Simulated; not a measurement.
**Monolayer H-TaSe2: surface electronic structure**

How far below the vacuum do the levels of monolayer H-TaSe2 lie, and where along the normal do they sit? The plain 1×1 cell leaves out the charge-density wave that the real sheet forms. Spin–orbit coupling is left out of the bands unless a step names it.

From the literature, measured:
- Band energy, upper non-dispersive band, below Fermi level: 0.3 eV (ARPES; MBE-grown monolayer on bilayer graphene; 10 K; Weak non-dispersive state, seen in the graphene K-point spectrum and overlapping graphene pi bands; charge density wave phase). “Controlling structure and interfacial interaction of monolayer TaSe2 on bilayer graphene”, 2024, pmc:11018566.
- Band energy, first non-dispersive CDW state, below Fermi level: 0.3 eV (ARPES; MBE monolayer on bilayer graphene; Weak non-dispersive feature seen near graphene K point, overlapping graphene pi bands; charge-density-wave phase on a substrate.). “Controlling structure and interfacial interaction of monolayer TaSe2 on bilayer graphene”, 2024, arxiv:2407.19207.

Main program and level: unnamed code; DFT, LDA, plane-wave PAW, default files, scalar-relativistic.

## Step 1: The structure

It takes space group P-6m2 (No. 187, hexagonal). Conventional cell: a = 3.474 Å, b = 3.474 Å, c = 26.901 Å, α = 90.00°, β = 90.00°, γ = 120.00°. Nearest to Ta lie 6 Se at 2.61 Å. Ta has 6 Se at 2.61 Å nearest. Se has 3 Ta at 2.61 Å nearest. Nearest to Se lie 3 Ta at 2.61 Å. Nearest to Se lie 3 Ta at 2.61 Å. Farther neighbours and most contacts between anions are not listed.

As a file:

```cif
data_structure
_symmetry_space_group_name_H-M 'P-6m2'
_symmetry_Int_Tables_number 187
_cell_length_a 3.4743
_cell_length_b 3.4743
_cell_length_c 26.9010
_cell_angle_alpha 90.000
_cell_angle_beta 90.000
_cell_angle_gamma 120.000
_cell_volume 281.21
loop_
_atom_site_label
_atom_site_type_symbol
_atom_site_symmetry_multiplicity
_atom_site_Wyckoff_symbol
_atom_site_fract_x
_atom_site_fract_y
_atom_site_fract_z
_atom_site_occupancy
Ta1 Ta 1 f 0.66667 0.33333 0.50000 1
Ta2 Ta 1 c 0.33333 0.66667 0.00000 1
Ta3 Ta 2 i 0.66667 0.33333 0.75124 1
Se1 Se 2 i 0.66667 0.33333 0.06181 1
Se2 Se 2 g 0.00000 0.00000 0.81316 1
Se3 Se 2 h 0.33333 0.66667 0.56194 1
Se4 Se 2 g 0.00000 0.00000 0.68936 1
```

## Step 2: The crystal that the slab is cut from

The crystal itself, as given and without relaxation, is the reference for what the surface changes.

input.yaml

```yaml
crystal:
  lattice:
    - [3.4742769071, 0.0, 0.0]
    - [-1.7371384535, 3.0088120613, 0.0]
    - [0.0, 0.0, 26.90100796]
  atoms:
    - { symbol: Ta, position: [0.6666666667, 0.3333333333, 0.5] }
    - { symbol: Ta, position: [0.3333333333, 0.6666666667, 0.0] }
    - { symbol: Ta, position: [0.6666666667, 0.3333333333, 0.7512388] }
    - { symbol: Ta, position: [0.6666666667, 0.3333333333, 0.2487612] }
    - { symbol: Se, position: [0.6666666667, 0.3333333333, 0.06181272] }
    - { symbol: Se, position: [0.0, 0.0, 0.81315671] }
    - { symbol: Se, position: [0.6666666667, 0.3333333333, 0.93818728] }
    - { symbol: Se, position: [0.0, 0.0, 0.18684329] }
    - { symbol: Se, position: [0.3333333333, 0.6666666667, 0.56194173] }
    - { symbol: Se, position: [0.3333333333, 0.6666666667, 0.43805827] }
    - { symbol: Se, position: [0.0, 0.0, 0.68936135] }
    - { symbol: Se, position: [0.0, 0.0, 0.31063865] }
kpoints:
  mp_grid: { grid: [12, 12, 2] }
scf:
  occupations: { method: fermi_dirac, width: 0.05 }
  n_extra_bands: 12
hamiltonian:
  xc: lda
  pseudopotentials: { kind: paw }
output:
  forces: true
  stress: true
  efg: { contact_densities: true }
  dos:
    projected: true
    de: 0.05
    e_range: [-30, 12]
    nscf_kmesh: { grid: [18, 18, 2] }
```

Launch:

```
> dft run input.yaml --threads 2 --pin off --max-ram 4096MiB --backend cpu --events-out ev --progress --plain --runs-dir out
```

Numbers of over 12 decimals in the logs are rounded to 6 here.

The program printed:

```text
scf.n_extra_bands = 12 over 90 filled bands (N_el = 180.0): the run solves 102 bands
Ta: output.efg is read without spin–orbit coupling, which moves field gradients at and beside such atoms by some per cent and up to a factor of two; PAW files take it under magnetization.noncollinear and magnetization.spin_orbit
Engine: dft, aarch64-unknown-linux-gnu
Pseudopotentials: kind: paw
Pseudopotential: Ta, paw, valence charge 13, recommended cutoff 420 eV (normal), Ta.paw
Pseudopotential: Se, paw, valence charge 16, recommended cutoff 420 eV (normal), Se.paw
Functional definition: SPW92
  exchange = slater_x
  correlation = pw_c
Crystal: 12 atoms, lattice volume = 281.208 Å³
Basis set: ecut = 420 eV, 5507 PW (Γ)
Bands: 102, of which v1, the nominal top of the filled ones, is band 90 counted from 1 (89 counted from 0)
Symmetry: 12 space group operations
Space group: P-6m2 (ITA 187), of the structure as read, at distance tolerance 6.6e-5 Å
k-points: 38 of 288 (time reversal used)
Non-local potential: Ta, projectors of the file, l = 0: 3, l = 1: 2, l = 2: 2, l = 3: 1
Non-local potential: Se, projectors of the file, l = 0: 2, l = 1: 2, l = 2: 3, l = 3: 1
PAW form: soft (Blöchl's): semilocal exchange-correlation on the pseudo side does not see the compensation charge
PAW frozen core: Ta, regenerated for the run's functional, and the local potential with it (the file was generated under x = pbe(κ = 0.804, μ = 0.219515), c = pbe(β = 0.066725))
PAW frozen core: Se, regenerated for the run's functional, and the local potential with it (the file was generated under x = pbe(κ = 0.804, μ = 0.219515), c = pbe(β = 0.066725))
PAW one-centre angular grid: Ta, 590 points (default); XC on 64 Gauss nodes
PAW one-centre angular grid: Se, 590 points (default); XC on 64 Gauss nodes
Initial density: superposition of atomic densities (neutral atoms: chi_scale 0, normalization atom), corrected by the library's trained network
Initial wavefunctions: pseudopotential atomic-orbital guess
Functional: x = slater, c = lda
SCF iter   1: F=—  HF=-81806.195849 eV  |F-HF|=—  |Δ(HF+E_count)|=         —  Δρ=5.31e-3  dr2=5.59e-2  ethr=1.77e-3  ⟨swp⟩=5.3  Hψ=13655  notcnv=0  defer=91
preconditioner: auto → LDOS  [metal: Δε(μ)=0.022 eV  Ē_g=7.617 eV  σ=0.050 eV  W_gap=0.11  n_scr=98 (ndim 8)  ℏωp=18.3 eV  f_vac=0.103  D(μ)=9.84/eV (n_scr^D=98)  β→1.0]
SCF iter   2: F=—  HF=-81806.201420 eV  |F-HF|=—  |Δ(HF+E_count)|=   5.57e-3  Δρ=8.90e-4  dr2=2.11e-3  ethr=3.11e-5  ⟨swp⟩=2.8  Hψ=8314  notcnv=0  defer=108
SCF iter   3: F=—  HF=-81806.200927 eV  |F-HF|=—  |Δ(HF+E_count)|=   4.93e-4  Δρ=3.58e-4  dr2=5.59e-4  ethr=1.17e-6  ⟨swp⟩=2.0  Hψ=7027  notcnv=0  defer=108
SCF iter   4: F=—  HF=-81806.200741 eV  |F-HF|=—  |Δ(HF+E_count)|=   1.86e-4  Δρ=1.68e-4  dr2=6.06e-5  ethr=3.11e-7  ⟨swp⟩=2.0  Hψ=7033  notcnv=0  defer=108
SCF iter   5: F=—  HF=-81806.200813 eV  |F-HF|=—  |Δ(HF+E_count)|=   7.22e-5  Δρ=5.20e-5  dr2=6.48e-6  ethr=3.37e-8  ⟨swp⟩=2.0  Hψ=5048  notcnv=0  defer=108
SCF iter   6: F=—  HF=-81806.200815 eV  |F-HF|=—  |Δ(HF+E_count)|=   1.68e-6  Δρ=1.65e-5  dr2=6.79e-7  ethr=3.60e-9  ⟨swp⟩=2.0  Hψ=4759  notcnv=0  defer=108
SCF iter   7: F=-81806.200815 eV  HF=-81806.200815 eV  |F-HF|=4.90e-8  |Δ(HF+E_count)|=   9.85e-8  Δρ=3.33e-6  dr2=7.33e-8  ethr=5.56e-11  ⟨swp⟩=9.0  Hψ=16629  notcnv=0
SCF 1 converged in 7 iterations: F = -81806.200815 eV  dr2 = 7.33e-8
  greatest PAW one-centre occupation: 1.000 electrons in one spin orbital (limit 2), on the Ta atom at site 1 (counted from 0), in its partial waves of l = 0
NSCF: frozen V_eff on 74 k-points
SCF converged after 7 iterations
Free energy (F): -81806.200815 eV
Harris-Foulkes:  -81806.200815 eV  (|F-HF|=4.90e-8)
Internal energy: -81806.118585 eV  (E = F + TS)
E sigma→0 (E₀):  -81806.159700 eV
Entropy (-TS):   -0.082229 eV (-6.852 meV/atom)
Fermi energy:    9.771354 eV
--- Per-component energies (eV) ---
  E_band       = -3739.647939
  E_kinetic    = 2415.569511
  E_local      = -24229.147425  (includes V_loc(G=0)·N_el)
  E_nonlocal   = -4633.793914
  E_hartree    = 11538.361326
  E_xc         = -1696.247219
  E_vxc        = -1604.526213  (∫ρ·V_xc dr)
  E_paw        = -47210.752082  (= ΣΔE_a)
  E_vpaw       = 1235.522804  (= ΣTr[D̂ρ^β])
  E_aug_tail   = -0.004173  (compensation charges beyond the density's cutoff)
  E_ewald      = -18008.879119
  E_core_change = 18.774509  (= ΣΔE_core)
  E_smearing   = -0.082229  (= −TS)
  E_closure    = 0.000000  (closes the sum)
  Σ components = -81806.200815   (vs F -81806.200815, Δ=0.00e0)
--- Forces (eV/Å), atoms counted from 1 ---
  atom   1  Ta    -0.00000000     0.00000000     0.00000000
  atom   2  Ta     0.00000000    -0.00000000     0.00000000
  atom   3  Ta    -0.00000000    -0.00000000    -0.02080344
  atom   4  Ta    -0.00000000    -0.00000000     0.02080344
  atom   5  Se     0.00000000    -0.00000000    -0.35156353
  atom   6  Se    -0.00000000    -0.00000000    -0.38798210
  atom   7  Se     0.00000000    -0.00000000     0.35156353
  atom   8  Se     0.00000000    -0.00000000     0.38798210
  atom   9  Se    -0.00000000     0.00000000    -0.40819529
  atom  10  Se    -0.00000000     0.00000000     0.40819529
  atom  11  Se     0.00000000    -0.00000000     0.40208850
  atom  12  Se    -0.00000000    -0.00000000    -0.40208850
  max |Σ_I F_I| component: 1.09e-16 eV/Å
--- Stress (GPa, compression-positive) ---
       -5.931088       0.000000       0.000000
        0.000000      -5.931088       0.000000
        0.000000       0.000000      -4.809770
  P = ⅓ Tr σ = -5.5573 GPa (-55.573 kbar)
--- PAW observables at the nuclei: V_zz in 10²¹ V/m², potentials from the cell's mean, atoms counted from 1 ---
  atom   1  Ta V_zz =   -17.911108   η = 0.0000   by run symmetry: allowed
            electrostatic potential = -14487.793615 V   contact ρ = 8123649.768916 e/Å³
  atom   2  Ta V_zz =   -18.001235   η = 0.0000   by run symmetry: allowed
            electrostatic potential = -14487.810666 V   contact ρ = 8123650.197158 e/Å³
  atom   3  Ta V_zz =   -17.784667   η = 0.0000   by run symmetry: allowed
            electrostatic potential = -14487.804123 V   contact ρ = 8123649.819495 e/Å³
  atom   4  Ta V_zz =   -17.784667   η = 0.0000   by run symmetry: allowed
            electrostatic potential = -14487.804123 V   contact ρ = 8123649.819495 e/Å³
  atom   5  Se V_zz =    -7.129109   η = 0.0000   by run symmetry: allowed
            electrostatic potential = -4713.198956 V   contact ρ = 261628.841050 e/Å³
  atom   6  Se V_zz =    -6.654887   η = 0.0000   by run symmetry: allowed
            electrostatic potential = -4713.195436 V   contact ρ = 261628.951486 e/Å³
  atom   7  Se V_zz =    -7.129109   η = 0.0000   by run symmetry: allowed
            electrostatic potential = -4713.198956 V   contact ρ = 261628.841050 e/Å³
  atom   8  Se V_zz =    -6.654887   η = 0.0000   by run symmetry: allowed
            electrostatic potential = -4713.195436 V   contact ρ = 261628.951486 e/Å³
  atom   9  Se V_zz =    -6.733969   η = 0.0000   by run symmetry: allowed
            electrostatic potential = -4713.185321 V   contact ρ = 261628.889893 e/Å³
  atom  10  Se V_zz =    -6.733969   η = 0.0000   by run symmetry: allowed
            electrostatic potential = -4713.185321 V   contact ρ = 261628.889893 e/Å³
  atom  11  Se V_zz =    -6.650942   η = 0.0000   by run symmetry: allowed
            electrostatic potential = -4713.187794 V   contact ρ = 261628.834941 e/Å³
  atom  12  Se V_zz =    -6.650942   η = 0.0000   by run symmetry: allowed
            electrostatic potential = -4713.187794 V   contact ρ = 261628.834941 e/Å³
--- Band table (eV; the first three rows and the last of 38) ---
  k-point 0: bands = [... 86 lower, 8.8799, 9.3508, 10.1440, 10.7177, 10.7223, 10.9329, 12.8737, 12.8737, ... 8 higher]
  k-point 1: bands = [... 86 lower, 8.9014, 8.9542, 10.4120, 10.4208, 10.8757, 10.8914, 12.8764, 12.8764, ... 8 higher]
  k-point 2: bands = [... 86 lower, 8.8966, 9.4631, 10.1313, 10.5856, 10.5927, 10.7480, 12.6534, 12.7314, ... 8 higher]
  k-point 37: bands = [... 86 lower, 8.0794, 8.1495, 10.4138, 10.4150, 10.4170, 10.4242, 11.7835, 11.7859, ... 8 higher]
```

Elapsed: 3.3 min, on 2 threads of Arm Neoverse V2, shared host; peak memory 1.4 GiB.

In the SCF lines HF is the Harris–Foulkes energy and dr2 the Hartree energy of the density residual, in eV; the loop may stop once dr2 is under the threshold and the program's other checks hold. Hψ counts applications of the Hamiltonian.

Numbers from this step:

```
free energy                                    : -81806.2008 eV
energy at zero smearing                        : -81806.1597 eV
smearing term TS                               : 0.08223 eV
Fermi energy                                   : 9.771 eV
symmetry operations                            : 12
pressure                                       : -5.557 GPa
zero of energy                                 : Fermi level
share of occupied states in no projected shell : 0.0104 of the occupied states in the window
DOS at the Fermi level                         : 10.81 states/eV/cell
```

Recipe: projected DOS times atomic cross section and asymmetry factor (unpolarised light, 45° from the beam), occupied states only, Fermi edge at 300 K, a Lorentzian width of 0.2 eV growing by 0.03 eV per eV of binding energy, and a resolution of 0.45 eV. The files freeze Ta 4f, so the spectra stop above those lines. Curves are cut 10 eV under the photon energy, above any shell that the free atom's threshold puts out of reach, or at the lower edge of the window: 15.6 eV at 40.8 eV, 15.6 eV at 250 eV, 15.6 eV at 1486.7 eV and 15.6 eV at 8047.8 eV. Matrix elements of the solid and inelastic losses aren't modelled, nor non-dipole terms, which matter above 3 keV.

Share of each shell in the spectrum's area (%), by photon energy:

```
shell  40.8 eV  250 eV  1486.7 eV  8047.8 eV
Ta 6s      0.1     0.9        0.9        2.6
Ta 5d     79.5    12.9       33.8       25.8
Se 4s      3.3    31.0       24.8       44.0
Se 4p     16.9    55.2       40.3       27.3
```

At the Fermi level the DOS is 10.81 states/eV a cell, and on the broadened curves Ta 5d holds 74 % of the total there.

[end of part 1 of 5]

[Logs are printed without paths, hosts, clocks, repeated set-up lines and the standing remarks that a program may print on its own settings, such as how far it seeks lower states.]

[Hosts, paths, dates, database ids (printed as entryN), source tags and the programs' standing remarks are cut or masked in the printed files.]

[Maps of the electrostatic potential energy from the program leave out the sawtooth potential of an applied field or a dipole correction, so their vacuum need not be flat; work functions include it.]
